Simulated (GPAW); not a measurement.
# ZnO (zincite): second-harmonic generation and kin

Aim: the second-order susceptibility of ZnO (zincite), which has no centre of inversion.

Method: DFT, PBE, plane-wave PAW (GPAW data sets), scalar-relativistic, independent-particle second-harmonic generation, in GPAW 26.7.0.

## 1. Set-up

It takes space group P6_3mc (No. 186, hexagonal). Conventional cell: a = 3.249 Å, b = 3.249 Å, c = 5.206 Å, α = 90.00°, β = 90.00°, γ = 120.00°. Nearest to Zn lie 4 O at 1.97 to 1.98 Å. Nearest to O lie 4 Zn at 1.97 to 1.98 Å. Farther neighbours and most contacts between anions are not listed.

Coordinates:

```cif
data_structure
_symmetry_space_group_name_H-M 'P6_3mc'
_symmetry_Int_Tables_number 186
_cell_length_a 3.2493
_cell_length_b 3.2493
_cell_length_c 5.2057
_cell_angle_alpha 90.000
_cell_angle_beta 90.000
_cell_angle_gamma 120.000
_cell_volume 47.60
loop_
_atom_site_label
_atom_site_type_symbol
_atom_site_symmetry_multiplicity
_atom_site_Wyckoff_symbol
_atom_site_fract_x
_atom_site_fract_y
_atom_site_fract_z
_atom_site_occupancy
Zn1 Zn 2 b 0.66667 0.33333 0.00000 1
O1 O 2 b 0.33333 0.66667 0.87901 1
```

## 2. Ground state

The self-consistent density comes first; it also tells whether there is a gap, which decides the occupations and the need for a Drude term.

This step: DFT, PBE, plane-wave PAW (GPAW data sets), scalar-relativistic, ground state (GPAW 26.7.0).

The input, gs.py:

```python
from ase import Atoms
from ase.dft.bandgap import bandgap
from gpaw import GPAW, PW, FermiDirac

atoms = Atoms(['Zn', 'Zn', 'O', 'O'],
              cell=[[3.24930800, 0.00000000, 0.00000000],
                    [-1.62465400, 2.81398327, 0.00000000],
                    [0.00000000, 0.00000000, 5.20570900]],
              scaled_positions=[[0.66666667, 0.33333333, 0.00000000],
                                [0.33333333, 0.66666667, 0.50000000],
                                [0.33333333, 0.66666667, 0.87901000],
                                [0.66666667, 0.33333333, 0.37901000]],
              pbc=[True, True, True])
atoms.calc = GPAW(mode=PW(400), xc='PBE', kpts={'size': (8, 8, 5), 'gamma': True},
                  occupations=FermiDirac(0.05), maxiter=150, txt='gs.txt')
print('energy (eV)', atoms.get_potential_energy())
print('Fermi level (eV)', atoms.calc.get_fermi_level())
print('valence electrons', atoms.calc.get_number_of_electrons())
print('gap (eV)', bandgap(atoms.calc, output=None)[0])
print('direct gap (eV)', bandgap(atoms.calc, direct=True, output=None)[0])
atoms.calc.write('gs.gpw')
```

Command:

```bash
$ OMP_NUM_THREADS=1 python gs.py
```

Numbers of over 12 decimals in the logs are rounded to 6 here.

Log:

```text
__  _  _
 | _ |_)|_||  |
 |__||  | ||/\| - 26.7.0

Versions:
  Python: 3.12.14
  ASE:    3.29.0
  Numpy:  2.5.5
  Scipy:  1.18.1
  Libxc:  7.0.0

Input parameters:
  mode=PW(ecut=400.0),
  kpts=MonkhorstPack(size=(8, 8, 5), gamma=True),
  maxiter=150,
  occupations=Occupations(name='fermi-dirac', width=0.05, fixmagmom=False),
  xc=XC(name='PBE')

Diagonalizing LCAO Hamiltonian
Converting LCAO to pw mode

        O

[...]
|         10 |        -0.333 |     2.000 |
|         11 |        -0.333 |     2.000 |
[...]
|         24 |        18.073 |     0.000 |
|         25 |        18.077 |     0.000 |

Gap: 0.638 eV
Transition (v -> c):
  (s=0, k=0, n=17, [0.00, 0.00, 0.00]) -> (s=0, k=0, n=18, [0.00, 0.00, 0.00])
No difference between direct/indirect transitions

--- standard output ---
energy (eV) -14.724783
Fermi level (eV) 4.338999
valence electrons 36.0
gap (eV) 0.637992
direct gap (eV) 0.637992
[key lines of the parts left out:]
Converged in 10 steps
Free energy:     -14.724792
dipole moment: (-0.000222, 0.000128, -8.203549)  # |e|*Ang
```

The job ended after 30 s (1 thread of Arm Neoverse V2, shared host; peak memory 0.18 GiB).

Numbers from this step:

```
energy                 : -14.72 eV
Fermi energy           : 4.339 eV
gap on the k-mesh      : 0.6380 eV
direct gap on the mesh : 0.6380 eV
electrons              : 36
```

There is a gap, 0.64 eV on this mesh (points off the mesh can give less).

## 3. Momentum matrix elements

Second-order sums need momentum matrix elements between all pairs of bands on a mesh that isn't folded by the point group.

This step: DFT, PBE, plane-wave PAW (GPAW data sets), scalar-relativistic, bands at fixed density, momentum matrix elements (GPAW 26.7.0).

The input, nlo.py:

```python
from ase.dft.bandgap import bandgap
from gpaw import GPAW, FermiDirac
from gpaw.nlopt.matrixel import make_nlodata

calc = GPAW('gs.gpw').fixed_density(kpts={'size': (12, 12, 6), 'gamma': True}, nbands=40, convergence={'bands': 34},
                                    occupations=FermiDirac(0.001), symmetry={'point_group': False, 'time_reversal': True}, txt='nlo.txt')
print('gap (eV)', bandgap(calc, output=None)[0])
print('direct gap (eV)', bandgap(calc, direct=True, output=None)[0])
calc.write('nlo.gpw', mode='all')
make_nlodata('nlo.gpw', ni=6, nf=34).write('mml.npz')
```

Command:

```bash
$ OMP_NUM_THREADS=1 python nlo.py
```

Log:

```text
Diagonalizing LCAO Hamiltonian
Converting LCAO to pw mode
convergence criteria:
- Maximum integral of absolute [eigenst]ate change: 4e-08 eV^2 / valence electron
maximum number of iterations: 150

SCF iterations
|iter     |      energy | eigst |  dens |
|iter:   1||             | +2.94 |       |
|iter:   2||             | +2.09 |       |
|iter:   3||             | +1.60 |       |
[...]
|iter:  22||             | -6.57 |       |
|iter:  23||             | -7.01 |       |
|iter:  24||             | -7.40c|       |
SCF steps: 24
  __  _  _
 | _ |_)|_||  |
[...]
Timing:                                       incl.     excl.
--------------------------------------------------------------------
Compute the momentum matrix elements:        10.189     0.008   0.1% |
 Contribution from PAW corrections:           6.123     6.123  60.1% |-----------------------|
 Contribution from pseudo wave functions:     4.058     4.058  39.8% |---------------|
Get energies and fermi levels:                0.001     0.001   0.0% |
Other:                                        0.000     0.000   0.0% |
--------------------------------------------------------------------
Total:                                                 10.190 100.0%
```

Wall time 8.1 min (1 thread); peak memory 0.56 GiB.

## 4. Second-harmonic generation

The second-order response, which needs sums over three bands.

This step: DFT, PBE, plane-wave PAW (GPAW data sets), scalar-relativistic, independent-particle second-harmonic generation (GPAW 26.7.0).

The input, shg.py:

```python
import numpy as np
from gpaw.mpi import world
from gpaw.nlopt.basic import NLOData
from gpaw.nlopt.shg import get_shg

nlodata = NLOData.load('mml.npz', comm=world)
w = np.linspace(0.05, 6, 121)
for pol in ['xxz', 'zxx', 'zzz']:
    x = get_shg(nlodata, freqs=w, eta=0.1, pol=pol, eshift=1.0, gauge='lg', out_name=f'shg_{pol}.npy')
    np.savetxt(f'shg_{pol}.txt', np.c_[w, x[1].real * 1e12, x[1].imag * 1e12], fmt='%.5g', header='eV, Re and Im chi(2) in pm/V')
```

Command:

```bash
$ OMP_NUM_THREADS=1 python shg.py
```

Log:

```text

--- standard output ---
Calculating SHG spectrum (in 1 cores).
Calculation in the lg gauge for element xxz.
At least 93.88 MB of memory is required.
84.624959s |----------------------------------------| Time: 42.195s
Timing:                                   incl.     excl.
----------------------------------------------------------------
Compute generalized derivative:           0.076     0.076   0.2% |
Gather data from cores:                   0.000     0.000   0.0% |
Load and distribute the data:             0.001     0.001   0.0% |
[...]
Timing:                                   incl.     excl.
----------------------------------------------------------------
Compute generalized derivative:           0.024     0.024   0.1% |
Gather data from cores:                   0.000     0.000   0.0% |
Load and distribute the data:             0.000     0.000   0.0% |
Position matrix elements calculation:     0.017     0.017   0.0% |
Sum over bands:                          42.153    42.153  99.9% |---------------------------------------|
Other:                                    0.005     0.005   0.0% |
----------------------------------------------------------------
Total:                                             42.199 100.0%
```

Elapsed: 2.1 min, on 1 thread; peak memory 0.11 GiB.

Read-outs, printed or worked out from the files:

```
largest chi(2) component at low energy : 51.09 pm/V
largest chi(2) at a resonance          : 209.7 pm/V
```

The |χ(2)(−2ω;ω,ω)| by pump photon energy:

```csv
pump photon energy (eV),xxz (pm/V),zxx (pm/V),zzz (pm/V)
0.25,15.8,55.9,3.08
0.50,23.2,78.6,3.42
0.75,58.3,182,4.26
1.00,35.1,94.8,8.26
1.25,14.6,48.0,7.64
1.50,3.08,4.49,24.0
1.75,13.8,21.4,28.4
2.00,5.21,15.0,9.31
2.25,4.25,10.9,20.5
2.50,5.91,1.38,17.6
2.75,5.83,5.39,17.0
3.00,4.69,1.70,24.3
3.25,6.19,1.13,14.5
3.50,4.48,5.19,25.3
3.75,7.44,2.14,21.8
4.00,6.74,11.9,21.2
4.25,8.57,7.09,26.3
4.50,8.94,7.33,31.7
4.75,13.6,13.0,30.6
5.00,12.0,5.25,39.3
5.25,11.4,16.8,33.7
5.50,16.6,9.46,47.2
5.75,2.52,3.19,23.1
6.00,21.5,15.0,9.56
```

## 5. Scissors in SHG of 2 eV

The gap is opened by hand; the transitions move up and the static response falls.

The input, shg.py:

```python
import numpy as np
from gpaw.mpi import world
from gpaw.nlopt.basic import NLOData
from gpaw.nlopt.shg import get_shg

nlodata = NLOData.load('mml.npz', comm=world)
w = np.linspace(0.05, 6, 121)
for pol in ['xxz', 'zxx']:
    x = get_shg(nlodata, freqs=w, eta=0.15, pol=pol, eshift=2.0, gauge='lg', out_name=f'shg_{pol}.npy')
    np.savetxt(f'shg_{pol}.txt', np.c_[w, x[1].real * 1e12, x[1].imag * 1e12], fmt='%.5g', header='eV, Re and Im chi(2) in pm/V')
```

Command:

```bash
$ OMP_NUM_THREADS=1 python shg.py
```

Log:

```text

--- standard output ---
Calculating SHG spectrum (in 1 cores).
Calculation in the lg gauge for element xxz.
At least 93.88 MB of memory is required.
84.768411s |----------------------------------------| Time: 42.292s
Timing:                                   incl.     excl.
----------------------------------------------------------------
Compute generalized derivative:           0.075     0.075   0.2% |
Gather data from cores:                   0.000     0.000   0.0% |
Load and distribute the data:             0.001     0.001   0.0% |
[...]
Timing:                                   incl.     excl.
----------------------------------------------------------------
Compute generalized derivative:           0.075     0.075   0.2% |
Gather data from cores:                   0.000     0.000   0.0% |
Load and distribute the data:             0.000     0.000   0.0% |
Position matrix elements calculation:     0.026     0.026   0.1% |
Sum over bands:                          42.125    42.125  99.7% |---------------------------------------|
Other:                                    0.007     0.007   0.0% |
----------------------------------------------------------------
Total:                                             42.234 100.0%
```

Elapsed: 85 s, on 1 thread; peak memory 0.11 GiB.

Read-outs, printed or worked out from the files:

| Quantity | Value |
| --- | --- |
| largest chi(2) component at low energy | 18.72 pm/V |
| largest chi(2) at a resonance | 80.06 pm/V |

Table of |χ(2)(−2ω;ω,ω)| by pump photon energy:

```csv
pump photon energy (eV),xxz (pm/V),zxx (pm/V)
0.2,3.71,19.1
0.4,4.09,20.4
0.6,4.87,23.2
0.8,6.40,28.4
1.0,9.81,39.5
1.2,18.7,66.3
1.4,22.8,68.7
1.6,13.2,35.2
1.8,9.36,22.1
2.0,5.69,4.51
2.2,3.59,11.4
2.4,2.12,11.1
2.6,6.10,5.73
2.8,5.99,4.94
3.0,4.79,4.27
3.2,4.22,4.06
3.4,4.49,0.446
3.6,5.19,0.158
3.8,5.64,1.51
4.0,3.90,2.96
4.2,4.96,2.05
4.4,5.43,6.69
4.6,4.82,8.62
4.8,6.55,7.06
5.0,8.05,4.66
5.2,10.4,9.36
5.4,10.8,10.8
5.6,6.52,7.62
5.8,9.69,10.4
6.0,8.52,6.54
```

The low-energy χ(2) zxx goes from 51.1 to 18.7 pm/V, at about the same cost with the bands' step included (this step alone took 85 s, against 2.1 min).

## 6. What came out

```yaml
largest_chi_2_component_at_low_energy_second_harmonic_generation_zxx_scissors_1_ev: 51.1 pm/V
largest_chi_2_component_at_low_energy_scissors_in_shg_of_2_ev_zxx: 18.7 pm/V
```

χ(2) at low energy, read on the largest component that both runs hold, moves in “scissors in SHG of 2 eV” (-63 %). The largest component at low energy is 51.1 pm/V with a scissors shift of 1 eV; the highest resonance of the components run reaches 210 pm/V on the program's fine grid, a height that hangs on mesh and broadening. Heights and fine structure depend on the k-mesh and the broadening typed. These are independent-particle sums without local fields or excitons; the scissors shift is typed, and χ(2) falls as the gap grows. Far below the gap xxz and zxx should agree (Kleinman symmetry); they don't here, so these values are doubtful. Second-order sums converge slowly in k, and this mesh is coarse, so single components can be off by a large factor. Besides steps told in other documents, this task had 1 run with a known fault of program or setting; those not told in a step above aren't shown.

[Machine, clock and banner lines and Python warnings are left out of the logs.]

[Logs are printed without paths, hosts, clocks, repeated set-up lines and the standing remarks that a program may print on its own settings, such as how far it seeks lower states.]

[Hosts, paths, dates, database ids (printed as entryN), source tags and the programs' standing remarks are cut or masked in the printed files.]
